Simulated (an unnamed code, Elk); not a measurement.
# Ag2IBr (model structure): what the settings do to the optical spectrum

How far do the settings move the optical read-outs of Ag2IBr (model structure)? The cell was made here by substitution or stacking, whether or not such a phase is known. It was built so: 1 of the 2 Br atoms of the cell replaced by I in the P2_1/m structure of AgBr. The cell is first relaxed with the unnamed code.

Method: DFT, PBE, all-electron APW+lo, Dirac cores, scalar-relativistic bands, independent-particle optical response without local fields, in Elk 11.2.3 (patched build).

## (1) Starting point

The structure is monoclinic, space group Pm (No. 6). The conventional cell has a = 4.245 Å, b = 4.289 Å, c = 6.034 Å, α = 90.00°, β = 91.15°, γ = 90.00°. Nearest to I lie 6 Ag at 2.98 to 3.06 Å. Nearest to Ag lie 4 I at 2.98 to 3.06 Å and 2 Br at 3.01 to 3.05 Å. Nearest to Ag lie 4 Br at 2.98 to 3.06 Å and 2 I at 3.01 to 3.05 Å. Nearest to Br lie 6 Ag at 2.98 to 3.06 Å. 1 of the 2 Br atoms of the cell replaced by I in the P2_1/m structure of AgBr. Farther neighbours and most contacts between anions are not listed.

## (2) Relaxation

The structure was built or cut out here, so it is relaxed before any spectrum is computed.

This step: DFT, PBE, plane-wave PAW, default files, scalar-relativistic, relaxation (unnamed code).

The input, input.yaml:

```yaml
crystal:
  lattice:
    - [4.24483432, 0.0, 0.0]
    - [0.0, 4.28875716, 0.0]
    - [-0.12094316, 0.0, 6.03318861]
  atoms:
    - { symbol: I, position: [0.723132, 0.75, 0.255405] }
    - { symbol: Ag, position: [0.208525, 0.25, 0.239883] }
    - { symbol: Ag, position: [0.791475, 0.75, 0.760117] }
    - { symbol: Br, position: [0.276868, 0.25, 0.744595] }
kpoints:
  mp_grid: { grid: [5, 5, 4] }
scf:
  occupations: { method: fermi_dirac, width: 0.05 }
hamiltonian:
  xc: pbe
output:
  forces: true
  stress: true
relax:
  f_tol: 0.02
  max_steps: 50
  cell: {}
```

The run is started by

```bash
> dft run input.yaml --threads 4 --pin off --max-ram 8192MiB --backend cpu --events-out ev --progress --plain --runs-dir out
```

Numbers of over 12 decimals in the logs are rounded to 6 here.

Log:

```text
Engine: dft, aarch64-unknown-linux-gnu
Pseudopotentials: kind: paw
Pseudopotential: I, paw, valence charge 17, recommended cutoff 420 eV (normal), I.paw
Pseudopotential: Ag, paw, valence charge 19, recommended cutoff 420 eV (normal), Ag.paw
Pseudopotential: Br, paw, valence charge 7, recommended cutoff 420 eV (normal), Br.paw
Functional definition: PBE
  parameter kappa = 0.804
[...]
cell:  # Å, volume = 108.6467 Å³
    - [4.276456, -9.632413427457175e-18, 0.043381]
    - [-9.732083502162955e-18, 4.278964, 1.5026354075459164e-17]
    - [-0.060187, 2.1412696910548014e-17, 5.936754]
  atoms:
    - { symbol: I, position: [0.748992, 0.750000, 0.250005] }
    - { symbol: Ag, position: [0.249101, 0.25, 0.249998] }
    - { symbol: Ag, position: [0.752161, 0.750000, 0.750001] }
    - { symbol: Br, position: [0.249747, 0.25, 0.749996] }
[key lines of the parts left out:]
SCF converged after 6 iterations
Free energy (F): -25478.167415 eV
Fermi energy:    8.621286 eV
P = ⅓ Tr σ = 0.0012 GPa (0.012 kbar)
```

Run time: 15 s. Hardware: 4 threads of Arm Neoverse V2, shared host; peak memory 0.47 GiB; 59 s of CPU time.

Relaxation path:

```csv
step,energy less that of the first step (eV),largest force component (eV/Å),pressure (GPa),volume (Å³)
1,0.0000,0.0966,-0.46,109.83
2,-0.0157,0.0713,-0.02,108.78
3,-0.0217,0.0089,-0.05,108.76
4,-0.0223,0.0022,0.03,108.55
5,-0.0224,0.0011,0.00,108.65
6*,-0.0221,0.0011,0.00,108.65
```

Relaxation steps marked * repeat the geometry before them on a plane-wave basis chosen anew for their cell, so energy and pressure can jump there.

Forces are held to the 2 operations that the run works with; a distortion that breaks them can't arise in this run.

```csv
cell as run,before,after,change
a (Å),4.245,4.277,+0.8 %
b (Å),4.289,4.279,-0.2 %
c (Å),6.034,5.937,-1.6 %
β (°),91.15,90.00,-1.3 %
volume (Å³/atom),27.46,27.16,-1.1 %
```

The atoms that moved most (Å, as changes of fractional coordinates times the final cell):

```csv
atom,dx,dy,dz,length
Ag2,0.173,0.000,0.062,0.184
Ag3,-0.168,0.000,-0.062,0.179
Br4,-0.116,0.000,0.031,0.120
I1,0.111,0.000,-0.031,0.115
```

Final coordinates:

```xyz
4
Lattice="4.2765 0.0000 0.0434 0.0000 4.2790 0.0000 -0.0602 0.0000 5.9368" Properties=species:S:1:pos:R:3 pbc="T T T"
I     3.1880    3.2092    1.5167
Ag    1.0502    1.0697    1.4950
Ag    3.1714    3.2092    4.4852
Br    1.0229    1.0697    4.4634
```

The relaxation ends with a largest force component of 0.0011 eV/Å and a pressure of 0.00 GPa.

## (3) Ground state

First the ground state: is it a metal or has it a gap?

This step: DFT, PBE, all-electron APW+lo, Dirac cores, scalar-relativistic bands, ground state (Elk 11.2.3 (patched build)).

The input, elk.in:

```
tasks
  0
  120

xctype
  20

nempty
  14

lorbcnd
  .true.

rgkmax
  7.0

swidth
  0.0018375

maxscl
  100

epsengy
  1e-05

sppath
  './'

avec
  8.081330535311 0.000000000000 0.081953262564
  0.000000000000 8.086070554698 0.000000000000
  -0.113770931459 0.000000000000 11.218839539244

atoms
  3
  'I.in'
  1
  0.748991579300 0.750000000000 0.250000000000   0.000 0.000 0.000
  'Ag.in'
  2
  0.249101103600 0.250000000000 0.250000000000   0.000 0.000 0.000
  0.752160786000 0.750000000000 0.750000000000   0.000 0.000 0.000
  'Br.in'
  1
  0.249746531100 0.250000000000 0.750000000000   0.000 0.000 0.000

ngridk
  7 7 6
```

The run is started by

```bash
> OMP_NUM_THREADS=4 elk
```

Log:

```text
┌─────────────────────────┐
│ Elk code version 11.2.3 │
└─────────────────────────┘

All units are atomic (Hartree, Bohr, etc.)

┌─────────────────────────────────────────────────┐
│ Ground-state run starting from atomic densities │
└─────────────────────────────────────────────────┘

Lattice vectors :
   8.081330535       0.000000000      0.8195326256E-01
   0.000000000       8.086070555       0.000000000
 -0.1137709315       0.000000000       11.21883954

Reciprocal lattice vectors :
[...]
muffin-tins (core leakage)
  species : 1 (I)
[...]
species : 2 (Ag)
[...]
atom 2                    :    45.74344334     ( -0.3322627897E-06)
  species : 3 (Br)
   atom 1                    :    33.43426325     (  0.2272658453E-04)
 total in muffin-tins        :    175.8783589
 total calculated charge     :    181.9994591
 total charge                :    182.0000000
 error                       :   0.5408815590E-03

┌──────────────────────────────┐
│ Self-consistent loop stopped │
└──────────────────────────────┘

Warning : core states of species 1 leak from the muffin-tin :   0.1993839649E-03

Wrote STATE.OUT
[key lines of the parts left out:]
total energy                :     -20360.337586710
```

Read-outs, printed or worked out from the files:

- total energy: -20360 Ha
- Fermi energy: 3.685 eV
- DOS at the Fermi level: 0.001890 states/eV/cell
- gap on the k-mesh: 0.6120 eV
- direct gap on the mesh: 2.239 eV

There is a gap, 0.61 eV on this mesh (points off the mesh can give less), so no carriers' term is needed.

## (4) Independent particles

With the density converged, the vertical transitions are summed over the zone.

This step: DFT, PBE, all-electron APW+lo, Dirac cores, scalar-relativistic bands, independent-particle optical response without local fields (Elk 11.2.3 (patched build)).

Edit elk.in of step 3 so:

```diff
@@ -1,4 +1,8 @@
 tasks
-  0
-  120
+  121
+
+optcomp
+  1 1
+  2 2
+  3 3
 
@@ -17,9 +21,7 @@
 swidth
-  0.0018375
+  0.0036749
 
-maxscl
-  100
-
-epsengy
-  1e-05
+wplot
+  400 100 0
+  0.0 0.80849
```

The run is started by

```bash
> OMP_NUM_THREADS=4 elk
```

Log:

```text
┌─────────────────────────────────┐
│ Elk code version 11.2.3 started │
└─────────────────────────────────┘

Info(readinput): the functional depends on the density's gradient
 muffin-tin radial points multiplied by    2.00000
 (not where nrmtscf is given)

┌────────────────────┐
│ Current task : 121 │
└────────────────────┘

Info(findsymcrys): atomic basis shift (lattice) :
  0.2510084207      0.2500000000      0.7500000000
See GEOMETRY.OUT for new atomic positions

Info(dielectric):
 dielectric tensor written to EPSILON_ij.OUT
 optical conductivity written to SIGMA_ij.OUT
 for components
  i = 1, j = 1
  i = 2, j = 2
  i = 3, j = 3

┌──────────────────┐
│ Elk code stopped │
└──────────────────┘
```

Numbers from this step:

- electronic dielectric constant ε∞, mean over x, y and z (by symmetry where fewer were run): 6.930
- main peak of Im epsilon, first axis: 4.183 eV

The Im ε has structure finer than the step of the table below, so its rows give means over 1 eV, whole bins alone (the curve runs from 0 to 21.9 eV). Peaks (eV: height): E ∥ x or y 4.2: 16.1; E ∥ z 3.9: 15.8, 6.3: 5.30, 7.3: 5.95.

Values under the direct gap are tails of Lorentzian lines. The Im ε by photon energy; means over each step:

```csv
photon energy (eV),E ∥ x or y,E ∥ z
1,0.0704,0.0694
2,0.492,0.434
3,3.39,3.25
4,12.6,12.9
5,5.65,6.30
6,4.71,4.49
7,4.04,4.08
8,4.12,4.34
9,3.60,3.73
10,3.13,3.02
11,2.10,2.06
12,1.26,1.23
13,0.980,0.964
14,0.983,0.937
15,1.00,1.01
16,0.953,0.911
17,0.931,0.894
18,0.857,0.790
19,0.622,0.630
20,0.521,0.548
21,0.489,0.483
```

## (5) RPA with local fields

Local fields let the induced charge screen the field inside the cell, which as a rule lowers ε, most along directions where the density is uneven.

This step: DFT, PBE, all-electron APW+lo, Dirac cores, scalar-relativistic bands, RPA, optical limit (Elk 11.2.3 (patched build)).

Edit elk.in of step 4 so:

```diff
@@ -1,3 +1,9 @@
 tasks
-  121
+  320
+
+fxctype
+  1
+
+gmaxrf
+  2.2
```

The run is started by

```bash
> OMP_NUM_THREADS=4 elk
```

Log:

```text
┌─────────────────────────────────┐
│ Elk code version 11.2.3 started │
└─────────────────────────────────┘

Info(readinput): the functional depends on the density's gradient
 muffin-tin radial points multiplied by    2.00000
 (not where nrmtscf is given)

┌────────────────────┐
│ Current task : 320 │
└────────────────────┘

Info(findsymcrys): atomic basis shift (lattice) :
  0.2510084207      0.2500000000      0.7500000000
See GEOMETRY.OUT for new atomic positions
```

The run was cut off at its time limit.

## (6) ALDA kernel

ALDA on top of RPA lets exchange and correlation respond too.

This step: DFT, PBE, all-electron APW+lo, Dirac cores, scalar-relativistic bands, linear-response TDDFT with the ALDA kernel, optical limit (Elk 11.2.3 (patched build)).

Edit elk.in of step 5 so:

```diff
@@ -4,3 +4,3 @@
 fxctype
-  1
+  3
```

The run is started by

```bash
> OMP_NUM_THREADS=4 elk
```

Log:

```text
┌─────────────────────────────────┐
│ Elk code version 11.2.3 started │
└─────────────────────────────────┘

Info(readinput): the functional depends on the density's gradient
 muffin-tin radial points multiplied by    2.00000
 (not where nrmtscf is given)

Info(elk): several copies of Elk may be running in this path
(this could be intentional, or result from a previous crash,
 or arise from an incorrect MPI compilation)

┌────────────────────┐
│ Current task : 320 │
└────────────────────┘

Info(findsymcrys): atomic basis shift (lattice) :
  0.2510084207      0.2500000000      0.7500000000
See GEOMETRY.OUT for new atomic positions
```

The run was cut off at its time limit.

## (7) Loss at finite momentum

At finite momentum transfer the loss function −Im 1/ε shows plasmons and single-particle transitions.

This step: DFT, PBE, all-electron APW+lo, Dirac cores, scalar-relativistic bands, RPA, finite momentum transfer (Elk 11.2.3 (patched build)).

Edit elk.in of step 6 so:

```diff
@@ -4,3 +4,3 @@
 fxctype
-  3
+  1
 
@@ -9,6 +9,4 @@
 
-optcomp
-  1 1
-  2 2
-  3 3
+vecql
+  0.285714285714 0.000000000000 0.000000000000
 
@@ -31,3 +29,3 @@
   400 100 0
-  0.0 0.80849
+  0.0 1.10248
```

The run is started by

```bash
> OMP_NUM_THREADS=4 elk
```

Log:

```text
┌─────────────────────────────────┐
│ Elk code version 11.2.3 started │
└─────────────────────────────────┘

Info(readinput): the functional depends on the density's gradient
 muffin-tin radial points multiplied by    2.00000
 (not where nrmtscf is given)

┌────────────────────┐
│ Current task : 320 │
└────────────────────┘

Info(findsymcrys): atomic basis shift (lattice) :
  0.2510084207      0.2500000000      0.7500000000
See GEOMETRY.OUT for new atomic positions
```

The run was cut off at its time limit.

## (8) Outcome

| Quantity | Value |
| --- | --- |
| electronic dielectric constant ε∞, mean over x, y and z (by symmetry where fewer were run) (independent particles) | 6.93 |
| main peak of Im epsilon, first axis | 4.18 eV |

In words: On the mesh the gap is 0.61 eV and the least direct gap 2.24 eV, so on this mesh the band edges lie at different points. Excitons and phonon-assisted transitions are missing, and so are local fields; PBE gaps are as a rule too small, which pulls the onset down and ε∞ up. Spin-orbit coupling is left out although heavy atoms are present. The sum runs over mesh points, so small or evenly spaced maxima can still be ripples of the mesh. Besides steps told in other documents, this task had 3 steps that ran out of time; those not told in a step above aren't shown.

[Machine, clock and banner lines and Python warnings are left out of the logs.]

[Logs are printed without paths, hosts, clocks, repeated set-up lines and the standing remarks that a program may print on its own settings, such as how far it seeks lower states.]

[Hosts, paths, dates, database ids (printed as entryN), source tags and the programs' standing remarks are cut or masked in the printed files.]
